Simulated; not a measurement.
# The hydrogen on a lattice site H_O in Al2O3 (R-3c) at charge 0, part 2 of 2

Wanted: the geometry of H_O at charge 0 in Al2O3 (R-3c), and the states that it brings. We take a cell of 80 host atoms with 1 O taken out and 1 H put in.

Plane-wave PAW DFT, PBEsol; relaxation and single points of a defect supercell.

So far: The structure; Geometry, PBEsol.

### Step 3. Single point on the relaxed structure

Level of this step: plane-wave PAW DFT, PBEsol; single point of a neutral defect supercell on the structure relaxed with PBEsol.

Defect states can disperse in a cell of this size, so the energy is taken again at a 2×2×2 shifted mesh, on the relaxed structure. This run also reports how far each state near the gap is spread, and the spin density at the nuclei.

The sampling is now a 2×2×2 shifted mesh.

q0_M1.point/input.yaml reads:

```yaml
crystal:
  checkpoint: "../q0_M1.relax.run"
  host: checkpoint
basis:
  ecutwfc: 420
  xc_grid: 2
hamiltonian:
  xc: pbesol
kpoints:
  mp_grid: { grid: [2, 2, 2], shift: [0.5, 0.5, 0.5] }
magnetization:
  spin_polarized: true
  initial_magnetization: 1
  spin_locking: { lock_magnetization: hard }
scf:
  occupations: { method: fermi_dirac, width: 0.01 }
  max_iter: 60
output:
  forces: true
  eigenvalues: true
  charged_corrections:
    epsilon: [3.3, 3.3, 3.26]
    static_epsilon: [9.72, 9.72, 11.81]
    defect_position: [0.625, 0.278073, 0.471927]
  eigenstates: { localisation: true }
  populations: true
  efg: {}
checkpoint:
  read: "../q0_M1.relax.run"
  write: "../q0_M1.point.run"
  compress: false
  write_wavefunctions: false
  write_every: 100000
```

The run is started by

```console
dft run input.yaml --threads 8 --pin off --max-ram 22609MiB --backend cpu --events-out ev --progress --plain --runs-dir out
```

Numbers of over 12 decimals in the logs are rounded to 6 here.

The log of the run:

```text
[...]
crystal.checkpoint: the structure is that of <dir>, a `relax` run, at its step 8: its result, under pbesol at a charge of 0 e; 80 atoms read, 0 with a starting moment; crystal.structure_sha256 for this input is
[...]
Crystal: 80 atoms, lattice volume = 684.980 Å³
Basis set: ecut = 420 eV, 13367 PW (Γ), exchange–correlation on 144×144×144 points (8 copies of the dense FFT grid, shifted against one another)
Bands: 270, of which v1, the nominal top of the filled ones, is band 190 counted from 1 (189 counted from 0)
Symmetry: 1 space group operations
[...]
k-points: 4 of 8 (time reversal used)
[...]
Stability of the state it starts from, as read at its close in the collinear treatment: not read negative (Ritz values of 1 − χ₀K, real part plus size of imaginary part, from 1.1 to 1.3, by its mixing steps under no symmetry); [...]
Starting moments: Σ|m| = 1 μB on 80 of 80 sites; this step starts from the density that it was given
[...]
iter 1 solved again at ethr=6.31e-7 eV; its pass at ethr=3.10e-3 eV (dr2=2.39e-3 eV) is discarded
[...]
SCF iter   7: F=-43279.932156 eV  HF=-43279.932156 eV  |F-HF|=5.06e-9  |Δ(HF+E_count)|=   2.20e-8  Δρ=6.72e-7 (↑6.72e-7 ↓6.24e-7)  dr2=8.01e-9  dr2_m=1.27e-10  M=1.000 μB ∫|m|=1.041 μB  ethr=1.11e-11  ⟨swp⟩=3.2  Hψ=4848  notcnv=0
SCF 1 converged in 7 iterations: F = -43279.932156 eV  dr2 = 8.01e-9
[...]
SCF converged after 7 iterations
[...]
Magnetization: 1.0000 μB (190.0000 up, 189.0000 down)
Absolute magnetization: 1.0454 μB (∫|ρ↑−ρ↓|, with the PAW one-centre terms)
[...]
Per-site moments (μB) at R_I (Å): [(0.000257471, 0.760649), (0.063417, 0.772924), (0.000258389, 0.766328), [... 77 left out ...]
Free energy (F): -43279.932156 eV
[...]
Internal energy: -43279.932156 eV  (E = F + TS)
E sigma→0 (E₀):  -43279.932156 eV
Fermi energy:    13.229149 (↑ 13.368425, ↓ 10.555840) eV
[...]
--- Forces (eV/Å), atoms counted from 1 ---
  atom   1  Al     0.01150490    -0.00480243     0.01484511
  atom   2  Al     0.02966037    -0.03130883     0.04467913
  [... 13 atoms left out ...]
  atom  16  O      0.00474966    -0.03744108    -0.01182188
  [... 24 atoms left out ...]
  atom  41  Al     0.00303907    -0.01943949    -0.01774173
  [... 3 atoms left out ...]
  atom  45  O     -0.00354861    -0.00597903    -0.00885720
  [... 3 atoms left out ...]
  atom  49  H     -0.00143830     0.00221334    -0.05356925
  [... 3 atoms left out ...]
  atom  53  Al    -0.03822729     0.00964115     0.06194376
  atom  54  Al    -0.00660610     0.03046022    -0.03305569
  [... 2 atoms left out ...]
  atom  57  O     -0.00531435    -0.01121782     0.01178217
  atom  58  O     -0.00242697     0.00181465     0.03181174
  [... 21 atoms left out ...]
  atom  80  O      0.02704252    -0.01546878     0.00986866
  max |Σ_I F_I| component: 8.94e-6 eV/Å
--- PAW observables at the nuclei: V_zz in 10²¹ V/m², potentials from the cell's mean, atoms counted from 1 ---
  [... 2 lines on atoms farther from the defect left out ...]
  atom   2  Al V_zz =    -1.254278   η = 0.9236   by run symmetry: allowed
            electrostatic potential = -1231.865867 V   contact ρ = 10040.105920 e/Å³   contact ρ_s (e/Å³): all electrons +4.875571, valence +4.935171
  [... 26 lines on atoms farther from the defect left out ...]
  atom  16  O  V_zz =    -3.981189   η = 0.3861   by run symmetry: allowed
[...]
atom  41  Al V_zz =    -1.622846   η = 0.3958   by run symmetry: allowed
[...]
atom  45  O  V_zz =    -3.651342   η = 0.5095   by run symmetry: allowed
[...]
atom  49  H  V_zz =    +0.693502   η = 0.3532   by run symmetry: allowed
[...]
atom  53  Al V_zz =    +1.211988   η = 0.4521   by run symmetry: allowed
[...]
atom  54  Al V_zz =    +1.277758   η = 0.1789   by run symmetry: allowed
[...]
atom  57  O  V_zz =    -3.717905   η = 0.5121   by run symmetry: allowed
[...]
atom  58  O  V_zz =    -3.274193   η = 0.2329   by run symmetry: allowed
[...]
atom  80  O  V_zz =    -4.020459   η = 0.3163   by run symmetry: allowed
[...]
--- Band table (eV; the first three rows and the last of 8) ---
[...]
[... further k-points left out ...]
--- Löwdin populations: 80 sites ---
  site symbol       q [e]    m [muB]
     0     Al      1.7324     0.0010
     1     Al      1.9804     0.3501
  [... 13 atoms left out ...]
    15      O      6.7715     0.0188
  [... 24 atoms left out ...]
    40     Al      1.8684     0.1062
  [... 3 atoms left out ...]
    44      O      6.7769     0.0084
  [... 3 atoms left out ...]
    48      H      1.1846     0.0100
  [... 3 atoms left out ...]
    52     Al      1.8596     0.1800
    53     Al      1.7874     0.0263
  [... 2 atoms left out ...]
    56      O      6.7774     0.0002
    57      O      6.7872     0.0273
  [... 21 atoms left out ...]
    79      O      6.7741     0.0013
  spilling = 0.008212 (of n_electrons = 379.000000)
```

It took 86 s on 8 threads of Arm Neoverse V2, shared host; peak memory 6.4 GiB; 9.5 min of CPU time.

Under PBEsol at a 2×2×2 shifted mesh the largest force component on this structure is 0.06 eV/Å.

From eigenstates.tsv, first k-point; energies on the run's zero. The participation number counts the atoms that a state is spread over, of 80; bands count from 0.

| spin | band | energy (eV) | occupation | participation | largest share on | share |
| --- | --- | --- | --- | --- | --- | --- |
| down | 183 | 7.181 | 1.00 | 40.0 | O17 | 0.06 |
| down | 184 | 7.186 | 1.00 | 37.4 | O18 | 0.05 |
| down | 185 | 7.200 | 1.00 | 43.5 | O5 | 0.04 |
| down | 186 | 7.329 | 1.00 | 43.0 | H49 | 0.05 |
| down | 187 | 7.368 | 1.00 | 50.2 | O48 | 0.03 |
| down | 188 | 7.412 | 1.00 | 23.9 | H49 | 0.14 |
| down | 189 | 13.660 | 0.00 | 29.1 | H49 | 0.10 |
| down | 190 | 14.175 | 0.00 | 24.8 | H49 | 0.12 |
| down | 191 | 14.854 | 0.00 | 10.6 | H49 | 0.23 |
| down | 192 | 15.145 | 0.00 | 27.4 | H49 | 0.13 |
| down | 193 | 15.600 | 0.00 | 43.0 | H49 | 0.10 |
| up | 184 | 7.176 | 1.00 | 36.1 | O17 | 0.06 |
| up | 185 | 7.191 | 1.00 | 43.9 | O5 | 0.04 |
| up | 186 | 7.280 | 1.00 | 35.7 | H49 | 0.08 |
| up | 187 | 7.359 | 1.00 | 45.0 | O58 | 0.05 |
| up | 188 | 7.365 | 1.00 | 46.2 | O18 | 0.05 |
| up | 189 | 12.779 | 1.00 | 8.3 | H49 | 0.22 |
| up | 190 | 13.938 | 0.00 | 78.2 | H49 | 0.02 |
| up | 191 | 14.612 | 0.00 | 10.4 | H49 | 0.24 |
| up | 192 | 14.902 | 0.00 | 17.5 | H49 | 0.18 |
| up | 193 | 15.484 | 0.00 | 67.6 | H49 | 0.05 |
| up | 194 | 16.358 | 0.00 | 75.5 | Al12 | 0.02 |

Under PBEsol at the first k-point of a 2×2×2 shifted mesh, the highest filled state is spin up, spread over 8 of 80 atoms, and the lowest empty one, 0.88 eV above it, is spin down, spread over 29 of 80 atoms.

Valence electrons by atom (Löwdin), nearest atoms first, with the excess over far atoms of the same element, which can also hold differences between inequivalent host sites (the log counts sites from 0):

| atom | distance from the centre (Å) | electrons | excess |
| --- | --- | --- | --- |
| H49 | 0.35 | 1.185 | - |
| Al2 | 1.91 | 1.980 | 0.245 |
| Al41 | 1.97 | 1.868 | 0.133 |
| Al54 | 1.99 | 1.787 | 0.052 |
| Al53 | 2.01 | 1.860 | 0.124 |
| O80 | 2.47 | 6.774 | -0.005 |
| O16 | 2.49 | 6.771 | -0.007 |
| O57 | 2.68 | 6.777 | -0.001 |

The largest moments in the atoms' spheres: Al2 0.06, O18 0.06, H49 0.05, Al53 0.03, O58 0.03, O20 0.02 μB.

Contact couplings A = (2/3) μ0 ge μB gN μN ρs / (2S h), for each element's most abundant magnetic isotope:

| atom | isotope | distance from the centre (Å) | contact spin density (e/Å³) | A (MHz) |
| --- | --- | --- | --- | --- |
| Al2 | 27Al | 1.91 | 4.88 | 842.2 |
| Al41 | 27Al | 1.97 | 1.88 | 325.1 |
| Al53 | 27Al | 2.01 | 1.82 | 314.0 |
| O18 | 17O | 2.77 | 1.51 | -135.2 |
| O58 | 17O | 2.71 | 0.590 | -53.0 |
| O20 | 17O | 2.93 | 0.552 | -49.6 |
| Al54 | 27Al | 1.99 | 0.263 | 45.5 |
| Al14 | 27Al | 4.40 | 0.262 | 45.2 |
| H49 | 1H | 0.35 | 0.0673 | 44.6 |
| O16 | 17O | 2.49 | 0.432 | -38.8 |

From the caveats of place-levels on the PBEsol run of this state at a 2×2×2 shifted mesh, each cut to its opening words:

- charge 0 (1 μB): its displacements don't fall off away from the defect: farther atoms stand 0.014 Å off the host's places

### Step 4. Outcome

| Item | Value |
| --- | --- |
| charge | 0 |
| total moment | 1.00 μB, locked in the input |
| energy gained in the first finished relaxation of this state as set up | 2.26 eV, from the randomly displaced start |
| largest displacement from the ideal sites | 0.35 Å |
| neighbours of H49 | Al 1.68, Al 1.85, Al 2.19, Al 2.25, O 2.39, O 2.42 Å |
| move of H49 off its site | 0.35 Å |
| highest filled state at the first k-point | spin up, spread over 8 of 80 atoms |
| lowest empty state at the first k-point | 0.88 eV above it, spin down, spread over 29 of 80 atoms |
| largest contact hyperfine coupling | 842 MHz (27Al, Al2) |

**Reading.** At charge 0 the cell relaxes by 2.26 eV from its start (a figure that depends in part on that start) in its first finished relaxation; after the last one (PBEsol) atoms stand up to 0.35 Å from the ideal sites; at the first k-point the highest filled state is spread over 8 of 80 atoms and the lowest empty one lies 0.88 eV above it. place-levels (PBEsol) holds charge 0 at 1 μB, and puts (+1/0) at 5.76 eV and (0/−1) at 5.94 eV above the valence top, with a gap of 6.03 eV. The energy fell by 2.256 eV from the randomly displaced start; against the sites as typed, H49 ends farthest off, by 0.35 Å, once the mean shift is taken out. Keep in mind: PBEsol makes the gap too small and tends to spread out bound carriers.

[Logs are printed without paths, hosts, clocks, repeated set-up lines and the standing remarks that a program may print on its own settings, such as how far it seeks lower states.]

[Hosts, paths, dates, database ids (printed as entryN), source tags and the programs' standing remarks are cut or masked in the printed files.]

[A defect's name tells the site on which it was built; relaxed atoms can leave that site.]

[For some hosts the program warned that the k-mesh of the response run may be too coarse for force constants and the static dielectric constant; such warnings are not shown here.]
